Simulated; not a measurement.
# A ladder of settings on Pnnm (COD entry) AlH3, size series (288 atoms)

Aim: see how far forces, energy, pressure and gap of Pnnm (COD entry) AlH3, size series (288 atoms) move when the settings change, and what each change costs. A setting counts as converged where the r.m.s. difference of forces stays under 1 % of the r.m.s. force.

Main program and level: unnamed code; Kohn-Sham DFT, PBE, PAW (set soft_2), plane waves.

## (1) Starting point

The cell holds 288 atoms: 72 Al and 216 H. Its edges and angles: a = 16.142 Å, b = 14.711 Å, c = 11.550 Å, α = 90.0°, β = 90.0°, γ = 90.0°. It derives from AlH3 (Pnnm, COD entry), repeated 3×2×2. Pnnm (COD entry) AlH3 (cell 5.381, 7.356, 5.775, 90, 90, 90), 3 x 2 x 2 conventional cells; ideal positions.

What the set-up can't give: Sampling is at Γ alone, for a cell whose shortest periodic width is 12 Å.

## (2) Plane-wave single point

This run is the reference for what follows, at a cutoff of 420 eV.

Input file input.yaml:

```yaml
crystal:
  lattice:
    - [16.1418, 0.0, 0.0]
    - [0.0, 14.711, 0.0]
    - [0.0, 0.0, 11.5502]
  atoms:
    - { symbol: Al, position: [0.0, 0.0, 0.25] }
    - { symbol: Al, position: [0.16667, 0.25, 0.0] }
    - { symbol: Al, position: [0.26247, 0.04243, 0.0] }
    - { symbol: Al, position: [0.07086, 0.45757, 0.0] }
    - { symbol: Al, position: [0.23753, 0.29243, 0.25] }
    - { symbol: Al, position: [0.09581, 0.20757, 0.25] }
    - { symbol: H, position: [0.0, 0.25, 0.25] }
    - { symbol: H, position: [0.16667, 0.0, 0.0] }
    - { symbol: H, position: [0.25407, 0.03885, 0.1544] }
    - { symbol: H, position: [0.07927, 0.46115, 0.1544] }
    - { symbol: H, position: [0.24593, 0.28885, 0.0956] }
    - { symbol: H, position: [0.0874, 0.21115, 0.0956] }
    - { symbol: H, position: [0.07927, 0.46115, 0.3456] }
    - { symbol: H, position: [0.25407, 0.03885, 0.3456] }
    - { symbol: H, position: [0.0874, 0.21115, 0.4044] }
    - { symbol: H, position: [0.24593, 0.28885, 0.4044] }
    - { symbol: H, position: [0.0312, 0.0651, 0.0] }
    - { symbol: H, position: [0.30213, 0.4349, 0.0] }
    - { symbol: H, position: [0.13547, 0.3151, 0.25] }
    - { symbol: H, position: [0.19787, 0.1849, 0.25] }
    - { symbol: H, position: [0.20833, 0.13875, 0.0] }
    - { symbol: H, position: [0.125, 0.36125, 0.0] }
    - { symbol: H, position: [0.29167, 0.38875, 0.25] }
    - { symbol: H, position: [0.04167, 0.11125, 0.25] }
    - { symbol: Al, position: [0.0, 0.0, 0.75] }
    - { symbol: Al, position: [0.16667, 0.25, 0.5] }
    - { symbol: Al, position: [0.26247, 0.04243, 0.5] }
    - { symbol: Al, position: [0.07086, 0.45757, 0.5] }
    - { symbol: Al, position: [0.23753, 0.29243, 0.75] }
    - { symbol: Al, position: [0.09581, 0.20757, 0.75] }
    - { symbol: H, position: [0.0, 0.25, 0.75] }
    - { symbol: H, position: [0.16667, 0.0, 0.5] }
    [... 250 atom lines left out ...]
    - { symbol: H, position: [0.80213, 0.8151, 0.75] }
    - { symbol: H, position: [0.86453, 0.6849, 0.75] }
    - { symbol: H, position: [0.875, 0.63875, 0.5] }
    - { symbol: H, position: [0.79167, 0.86125, 0.5] }
    - { symbol: H, position: [0.95833, 0.88875, 0.75] }
    - { symbol: H, position: [0.70833, 0.61125, 0.75] }
kpoints:
  mp_grid: { grid: [1, 1, 1] }
hamiltonian:
  xc: pbe
scf:
  occupations: { method: fixed }
output:
  forces: true
  stress: true
  populations: true
  dos:
    method: { smearing: { sigma: 0.15 } }
    de: 0.1
    projected: { site_lists: { Al: [Al], H: [H] } }
  eigenvalues: true
  write_density: true
  write_potential: true
  volumetric_format: npy
```

Command:

```sh
$ dft run input.yaml --threads 4 --pin off --max-ram 8192MiB --backend cpu --events-out ev --progress --plain --runs-dir out
```

Numbers of over 12 decimals in the logs are rounded to 6 here.

Log:

```text
Warning: the atoms were moved onto the symmetric positions of the space group found under crystal.symmetry.tolerance 1.0e-5 (fractional; no operation is sought that the atoms, as they stand in a round, miss by more than twice it, and no atom is moved by as much as it), and the run uses the moved positions. [...]
Engine: dft, aarch64-unknown-linux-gnu
Pseudopotentials: kind: paw
Pseudopotential: Al, paw, valence charge 3, recommended cutoff 420 eV (normal), Al.paw
Pseudopotential: H, paw, valence charge 1, recommended cutoff 420 eV (normal), H.paw
[... 5 lines on functional and potentials left out ...]
Crystal: 288 atoms, lattice volume = 2742.734 Å³
Basis set: ecut = 420 eV, 53611 PW (Γ), exchange–correlation on 216×200×160 points (8 copies of the dense FFT grid, shifted against one another)
Bands: 504, of which v1, the nominal top of the filled ones, is band 216 counted from 1 (215 counted from 0)
Symmetry: 96 space group operations
Space group: Pnnm (ITA 58), of the structure as read, at distance tolerance 1.4e-4 Å
k-points: 1
[... 5 lines on functional and potentials left out ...]
Initial density: superposition of atomic densities (neutral atoms: chi_scale 0, normalization atom), corrected by the library's trained network
Initial wavefunctions: pseudopotential atomic-orbital guess
Functional: x = pbe(κ = 0.804, μ = 0.219515), c = pbe(β = 0.066725)
SCF iter   1: F=—  HF=-42117.030111 eV  |F-HF|=—  |Δ(HF+E_count)|=         —  Δρ=3.88e-3  dr2=7.21e-1  ethr=1.77e-3  ⟨swp⟩=4.0  Hψ=1797  notcnv=0  defer=285
preconditioner: auto → Resta (q_TF=auto, 2.005 Å⁻¹)  ε∞=2.8  [insulator: Δε(μ)=3.391 eV  Ē_g=11.087 eV  n_scr=364 (ndim 8)  ℏωp=14.7 eV  f_vac=0.000  ε∞_Penn≈2.8]
SCF iter   2: F=—  HF=-42116.828165 eV  |F-HF|=—  |Δ(HF+E_count)|=   2.02e-1  Δρ=1.60e-3  dr2=1.24e-1  ethr=1.67e-4  ⟨swp⟩=2.0  Hψ=582  notcnv=0  defer=285
SCF iter   3: F=—  HF=-42116.803447 eV  |F-HF|=—  |Δ(HF+E_count)|=   2.47e-2  Δρ=4.32e-4  dr2=4.55e-3  ethr=2.86e-5  ⟨swp⟩=2.0  Hψ=390  notcnv=0  defer=286
SCF iter   4: F=—  HF=-42116.805806 eV  |F-HF|=—  |Δ(HF+E_count)|=   2.36e-3  Δρ=6.09e-5  dr2=1.34e-4  ethr=1.05e-6  ⟨swp⟩=2.0  Hψ=401  notcnv=0  defer=285
SCF iter   5: F=—  HF=-42116.805984 eV  |F-HF|=—  |Δ(HF+E_count)|=   1.77e-4  Δρ=1.31e-5  dr2=7.34e-6  ethr=3.09e-8  ⟨swp⟩=2.0  Hψ=440  notcnv=0  defer=280
SCF iter   6: F=—  HF=-42116.807320 eV  |F-HF|=—  |Δ(HF+E_count)|=   1.34e-3  Δρ=8.50e-6  dr2=1.80e-6  ethr=1.70e-9  ⟨swp⟩=3.0  Hψ=639  notcnv=0  defer=280
SCF iter   7: F=-42116.807321 eV  HF=-42116.807321 eV  |F-HF|=5.65e-8  |Δ(HF+E_count)|=   5.43e-7  Δρ=1.23e-6  dr2=5.43e-8  ethr=2.31e-11  ⟨swp⟩=22.0  Hψ=6476  notcnv=0
SCF 1 converged in 7 iterations: F = -42116.807321 eV  dr2 = 5.43e-8
  greatest PAW one-centre occupation: 0.391 electrons in one spin orbital (limit 2), on the Al atom at site 268 (counted from 0), in its partial waves of l = 0
SCF converged after 7 iterations
Free energy (F): -42116.807321 eV
Harris-Foulkes:  -42116.807321 eV  (|F-HF|=5.65e-8)
Internal energy: -42116.807321 eV  (E = F + TS)
E sigma→0 (E₀):  -42116.807321 eV
Fermi energy:    0.520611 eV
--- Per-component energies (eV) ---
  E_band       = -1212.110030
  E_kinetic    = 4753.382716
  E_local      = -4472.044316  (includes V_loc(G=0)·N_el)
  E_nonlocal   = 1015.807497
  E_hartree    = 1263.521801
  E_xc         = -4834.321893
  E_vxc        = -4632.516944  (∫ρ·V_xc dr)
  E_paw        = -33761.130429  (= ΣΔE_a)
  E_vpaw       = -403.505049  (= ΣTr[D̂ρ^β])
  E_aug_tail   = -0.276476  (compensation charges beyond the density's cutoff)
  E_ewald      = -6081.746222
  E_smearing   = -0.000000  (= −TS)
  E_closure    = -0.000000  (closes the sum)
  Σ components = -42116.807321   (vs F -42116.807321, Δ=0.00e0)
--- Forces (eV/Å), atoms counted from 1 ---
  atom   1  Al     0.00000000    -0.00000000     0.00000000
  atom   2  Al    -0.00000000     0.00000000     0.00000000
  atom   3  Al    -0.59433021    -0.07552193    -0.00000000
  atom   4  Al     0.59433021     0.07552193    -0.00000000
  atom   5  Al     0.59433021    -0.07552193     0.00000000
  atom   6  Al    -0.59433021     0.07552193    -0.00000000
  atom   7  H     -0.00000000     0.00000000     0.00000000
  atom   8  H      0.00000000     0.00000000     0.00000000
  atom   9  H      0.58875569    -0.16095273    -0.27335119
  atom  10  H     -0.58875569     0.16095273    -0.27335119
  atom  11  H     -0.58875569    -0.16095273     0.27335119
  atom  12  H      0.58875569     0.16095273     0.27335119
  atom  13  H     -0.58875569     0.16095273     0.27335119
  atom  14  H      0.58875569    -0.16095273     0.27335119
[...]
atom 287  H     -0.09488506     0.75756035    -0.00000000
  atom 288  H      0.09488506    -0.75756035     0.00000000
  max |Σ_I F_I| component: 1.13e-14 eV/Å
--- Stress (GPa, compression-positive) ---
       -1.043222       0.000000       0.000000
        0.000000       4.036342       0.000000
        0.000000       0.000000      -2.272619
  P = ⅓ Tr σ = 0.2402 GPa (2.402 kbar)
--- Band table (eV) ---
  k-point 0: bands = ["-8.1186", "-7.6899", "-7.6899", "-7.6541", [... 488 levels ...], "11.5448", "11.5977", "11.5977", "11.5977", "11.5977", "11.6282", "11.6282", "11.6282", "11.6282", "11.6913", "11.6913", "11.7435"]
--- Löwdin populations: 288 sites ---
  site symbol       q [e]
     0     Al      2.2992
     1     Al      2.2992
     2     Al      2.2960
[...]
287      H      1.2473
  spilling = 0.012051 (of n_electrons = 432.000000)
```

Elapsed: 48 s, on 4 threads of Arm Neoverse V2, shared host; peak memory 3.5 GiB; 3.1 min of CPU time.

The program notes that positions were snapped to a detected symmetry.

Read from the output:

| Quantity | Value |
| --- | --- |
| free energy | -42116.8073 eV |
| free energy per atom | -146.2389 eV/atom |
| SCF cycles | 7 |
| pressure | 0.2402 GPa |
| r.m.s. force component | 0.3648 eV/Å |
| longest force | 0.7635 eV/Å |
| Fermi energy | 0.5206 eV |
| gap (highest filled to lowest empty level) | 3.339 eV |
| spilling of the projection | 0.01205 |

The r.m.s. force component of 0.36 eV/Å and the pressure of 0.24 GPa set the scale for the differences below.

## (3) Functional RPBE

This functional strengthens the gradient correction of exchange, which tends to weaken binding against PBE.

This step: Kohn-Sham DFT, RPBE, PAW (set soft_2), plane waves.

input.yaml, the sections that differ from step 2:

```yaml
hamiltonian:
  xc: rpbe
output:
  forces: true
  stress: true
  populations: intrinsic
  dos:
    method: { smearing: { sigma: 0.15 } }
    de: 0.1
    projected: { site_lists: { Al: [Al], H: [H] } }
  eigenvalues: true
# crystal, kpoints, scf: as in step 2
```

Log:

```text
[...]
Crystal: 288 atoms, lattice volume = 2742.734 Å³
Basis set: ecut = 420 eV, 53611 PW (Γ), exchange–correlation on 216×200×160 points (8 copies of the dense FFT grid, shifted against one another)
Bands: 504, of which v1, the nominal top of the filled ones, is band 216 counted from 1 (215 counted from 0)
Symmetry: 96 space group operations
[...]
k-points: 1
[...]
SCF iter   1: F=—  HF=-42348.078378 eV  |F-HF|=—  |Δ(HF+E_count)|=         —  Δρ=5.82e-3  dr2=1.06e0  ethr=1.77e-3  ⟨swp⟩=4.0  Hψ=1797  notcnv=0  defer=283
[...]
SCF iter   7: F=—  HF=-42347.802091 eV  |F-HF|=—  |Δ(HF+E_count)|=   6.32e-7  Δρ=4.53e-6  dr2=4.22e-7  ethr=7.40e-10  ⟨swp⟩=3.0  Hψ=441  notcnv=0  defer=280
SCF iter   8: F=-42347.802092 eV  HF=-42347.802092 eV  |F-HF|=3.51e-9  |Δ(HF+E_count)|=   3.55e-7  Δρ=5.44e-7  dr2=9.36e-9  ethr=2.31e-11  ⟨swp⟩=20.0  Hψ=5563  notcnv=0
SCF 1 converged in 8 iterations: F = -42347.802092 eV  dr2 = 9.36e-9
[...]
SCF converged after 8 iterations
Free energy (F): -42347.802092 eV
[...]
Internal energy: -42347.802092 eV  (E = F + TS)
E sigma→0 (E₀):  -42347.802092 eV
Fermi energy:    0.564259 eV
[...]
Σ components = -42347.802092   (vs F -42347.802092, Δ=0.00e0)
--- Forces (eV/Å), atoms counted from 1 ---
  atom   1  Al     0.00000000    -0.00000000     0.00000000
  atom   2  Al    -0.00000000    -0.00000000    -0.00000000
  atom   3  Al    -0.61558351    -0.07110808     0.00000000
  atom   4  Al     0.61558351     0.07110808    -0.00000000
[...]
atom 288  H      0.11197484    -0.76641704     0.00000000
  max |Σ_I F_I| component: 1.39e-14 eV/Å
--- Stress (GPa, compression-positive) ---
        0.294396       0.000000      -0.000000
        0.000000       5.555594       0.000000
       -0.000000       0.000000      -0.919585
  P = ⅓ Tr σ = 1.6435 GPa (16.435 kbar)
--- Band table (eV) ---
[...]
--- intrinsic populations: 288 sites ---
  site symbol       q [e]
     0     Al      2.2921
     1     Al      2.2921
     2     Al      2.2921
[...]
287      H      1.2703
  spilling = -0.000000 (of n_electrons = 432.000000)
```

The job ended after 48 s (4 threads; peak memory 3.6 GiB).

Forces differ from the reference by 8.3 meV/Å r.m.s., 2.3 % of their size; the pressure by +1.4 GPa and the gap by +0.16 eV.

## (4) Functional HSE06

HSE06 mixes in a quarter of exact exchange at short range, which counters self-interaction, at a higher cost.

This step: Kohn-Sham DFT, HSE06, PAW (set soft_2), plane waves.

input.yaml, the sections that differ from step 3:

```yaml
hamiltonian:
  xc: hse06
output:
  forces: true
  stress: true
  populations: true
  dos:
    method: { smearing: { sigma: 0.1 } }
    de: 0.1
    projected: { site_lists: { Al: [Al], H: [H] } }
  eigenvalues: true
# crystal, kpoints, scf: as in step 3
```

Log:

```text
Warning: the atoms were moved onto the symmetric positions of the space group found under crystal.symmetry.tolerance 1.0e-5 (fractional; no operation is sought that the atoms, as they stand in a round, miss by more than twice it, and no atom is moved by as much as it), and the run uses the moved positions. [...]
Warning: output.stress: scf.convergence.dr2_threshold = 1e-7 eV (the SCF's general default) is looser than the 1.6e-9 eV advised for a printed stress (1e-10 eV for each atom of the cell: 288, of which 16 are counted). What an SCF threshold leaves in a stress goes as its square root, and in the free energy as the threshold itself, and one threshold admits the most on a small cell: [...]
Warning: output.stress: scf.exx.energy_threshold = 1e-6 eV is looser than the 1.6e-7 eV advised for a stress under a hybrid functional (1e-8 eV for each atom of the cell: 288, of which 16 are counted). Every SCF of the exchange loop can meet its threshold on dr2 while the loop round them stops early: [...]
Engine: dft, aarch64-unknown-linux-gnu
Pseudopotentials: kind: paw
Pseudopotential: Al, paw, valence charge 3, recommended cutoff 420 eV (normal), Al.paw
Pseudopotential: H, paw, valence charge 1, recommended cutoff 420 eV (normal), H.paw
[... 5 lines on functional and potentials left out ...]
davidson cushion auto → on  (no smearing: the cushion is to keep the highest requested band from converging to the state above it; pin scf.eigensolver.cushion to override)
Error: memory limit exceeded: the `exchange build` phase needs 9.47 GiB against the run's memory maximum of 8.00 GiB (the exchange builds sum over pairs of orbitals there, since a memory limit declined their separable form; under a limit of 9.13 GiB or more they keep it and this SCF can start, though a later check can ask for more); [...]
with nothing else changed it takes a maximum of at least 9.13 GiB: --max-ram 9.13GiB where that set the maximum, else more of the term that did, and with no share typed, where 9.13 GiB is over 0.8 of the host's memory or its container's limit, [...]
```

Elapsed: 17 s, on 4 threads; peak memory 0.4 GiB.

The run ended with an error.

The program's message: “Error: memory limit exceeded: the `exchange build` phase needs 9.47 GiB against the run's memory maximum of 8.00 GiB (the exchange builds sum over pairs of orbitals there, since a memory limit decline …”

The refusal is over memory: the job needs 9.47 GiB where 8.00 GiB were allowed.

## (5) Functional HSE06

After the refusal for memory the run is tried again with basis.xc_grid typed, in the hope of saving memory. Against the reference, the functional becomes HSE06 and the exchange-correlation grid changes.

Edit input.yaml of step 4 so:

```diff
@@ -22 +22,3 @@
   eigenvalues: true
+basis:
+  xc_grid: 1
```

Log:

```text
Warning: the atoms were moved onto the symmetric positions of the space group found under crystal.symmetry.tolerance 1.0e-5 (fractional; no operation is sought that the atoms, as they stand in a round, miss by more than twice it, and no atom is moved by as much as it), and the run uses the moved positions. [...]
Warning: output.stress: scf.convergence.dr2_threshold = 1e-7 eV (the SCF's general default) is looser than the 1.6e-9 eV advised for a printed stress (1e-10 eV for each atom of the cell: 288, of which 16 are counted). What an SCF threshold leaves in a stress goes as its square root, and in the free energy as the threshold itself, and one threshold admits the most on a small cell: [...]
Warning: output.stress: scf.exx.energy_threshold = 1e-6 eV is looser than the 1.6e-7 eV advised for a stress under a hybrid functional (1e-8 eV for each atom of the cell: 288, of which 16 are counted). Every SCF of the exchange loop can meet its threshold on dr2 while the loop round them stops early: [...]
Engine: dft, aarch64-unknown-linux-gnu
Pseudopotentials: kind: paw
Pseudopotential: Al, paw, valence charge 3, recommended cutoff 420 eV (normal), Al.paw
Pseudopotential: H, paw, valence charge 1, recommended cutoff 420 eV (normal), H.paw
[... 5 lines on functional and potentials left out ...]
davidson cushion auto → on  (no smearing: the cushion is to keep the highest requested band from converging to the state above it; pin scf.eigensolver.cushion to override)
Error: memory limit exceeded: the `exchange build` phase needs 9.33 GiB against the run's memory maximum of 8.00 GiB (the exchange builds sum over pairs of orbitals there, since a memory limit declined their separable form; under a limit of 8.98 GiB or more they keep it and this SCF can start, though a later check can ask for more); [...]
with nothing else changed it takes a maximum of at least 8.98 GiB: --max-ram 8.98GiB where that set the maximum, else more of the term that did, and with no share typed, where 8.98 GiB is over 0.8 of the host's memory or its container's limit, [...]
```

Run time: 17 s. Hardware: 4 threads; peak memory 0.41 GiB.

The run ended with an error.

The program's message: “Error: memory limit exceeded: the `exchange build` phase needs 9.33 GiB against the run's memory maximum of 8.00 GiB (the exchange builds sum over pairs of orbitals there, since a memory limit decline …”

The refusal is over memory: the job needs 9.33 GiB where 8.00 GiB were allowed.

## (6) Cutoff 350 eV

The basis is cut, and this run measures the price in accuracy. It goes from 420 to 350 eV.

This step: Kohn-Sham DFT, PBE, PAW (set soft_2), plane waves.

Edit input.yaml of step 5 so:

```diff
@@ -10,3 +10,3 @@
 hamiltonian:
-  xc: hse06
+  xc: pbe
 scf:
@@ -23,2 +23,2 @@
 basis:
-  xc_grid: 1
+  ecutwfc: "350 eV"
```

Log:

```text
[...]
Warning: basis.ecutwfc = 350 eV is below the records' recommended 420 eV, and the density's cutoff is lower with it unless basis.ecutrho_ratio is high enough to keep the records' density cutoff: compare with a run at a higher cutoff
[...]
Crystal: 288 atoms, lattice volume = 2742.734 Å³
Basis set: ecut = 350 eV, 40851 PW (Γ), exchange–correlation on 200×180×144 points (8 copies of the dense FFT grid, shifted against one another)
Bands: 504, of which v1, the nominal top of the filled ones, is band 216 counted from 1 (215 counted from 0)
Symmetry: 96 space group operations
[...]
k-points: 1
[...]
SCF iter   1: F=—  HF=-42115.014257 eV  |F-HF|=—  |Δ(HF+E_count)|=         —  Δρ=4.08e-3  dr2=7.21e-1  ethr=1.77e-3  ⟨swp⟩=4.0  Hψ=1797  notcnv=0  defer=283
[...]
SCF iter   7: F=—  HF=-42114.831950 eV  |F-HF|=—  |Δ(HF+E_count)|=   7.42e-8  Δρ=2.98e-6  dr2=1.81e-7  ethr=8.80e-10  ⟨swp⟩=2.0  Hψ=408  notcnv=0  defer=280
SCF iter   8: F=-42114.831950 eV  HF=-42114.831950 eV  |F-HF|=3.49e-10  |Δ(HF+E_count)|=   6.04e-8  Δρ=2.14e-7  dr2=1.01e-9  ethr=2.31e-11  ⟨swp⟩=19.0  Hψ=5400  notcnv=0
SCF 1 converged in 8 iterations: F = -42114.831950 eV  dr2 = 1.01e-9
[...]
SCF converged after 8 iterations
Free energy (F): -42114.831950 eV
[...]
Internal energy: -42114.831950 eV  (E = F + TS)
E sigma→0 (E₀):  -42114.831950 eV
Fermi energy:    0.523755 eV
[...]
Σ components = -42114.831950   (vs F -42114.831950, Δ=0.00e0)
--- Forces (eV/Å), atoms counted from 1 ---
  atom   1  Al     0.00000000     0.00000000    -0.00000000
  atom   2  Al    -0.00000000     0.00000000     0.00000000
  atom   3  Al    -0.59647209    -0.07374473     0.00000000
  atom   4  Al     0.59647209     0.07374473     0.00000000
[...]
atom 288  H      0.09503571    -0.75578455    -0.00000000
  max |Σ_I F_I| component: 6.48e-15 eV/Å
--- Stress (GPa, compression-positive) ---
       -1.034289      -0.000000       0.000000
       -0.000000       4.021519      -0.000000
        0.000000       0.000000      -2.260580
  P = ⅓ Tr σ = 0.2422 GPa (2.422 kbar)
--- Band table (eV) ---
[...]
--- Löwdin populations: 288 sites ---
  site symbol       q [e]
     0     Al      2.2998
     1     Al      2.2998
     2     Al      2.2966
[...]
287      H      1.2472
  spilling = 0.012045 (of n_electrons = 432.000000)
```

Wall time 36 s (4 threads); peak memory 2.8 GiB.

The program notes that the cutoff lies under the one recommended for these potentials.

Forces differ from the reference by 1.1 meV/Å r.m.s., 0.31 % of their size, within a tolerance of 1 %; the energy by +6.9 meV/atom.

(Part 1 of 2 ends here.)

[Logs are printed without paths, hosts, clocks, repeated set-up lines and the standing remarks that a program may print on its own settings, such as how far it seeks lower states.]

[Hosts, paths, dates, database ids (printed as entryN), source tags and the programs' standing remarks are cut or masked in the printed files.]
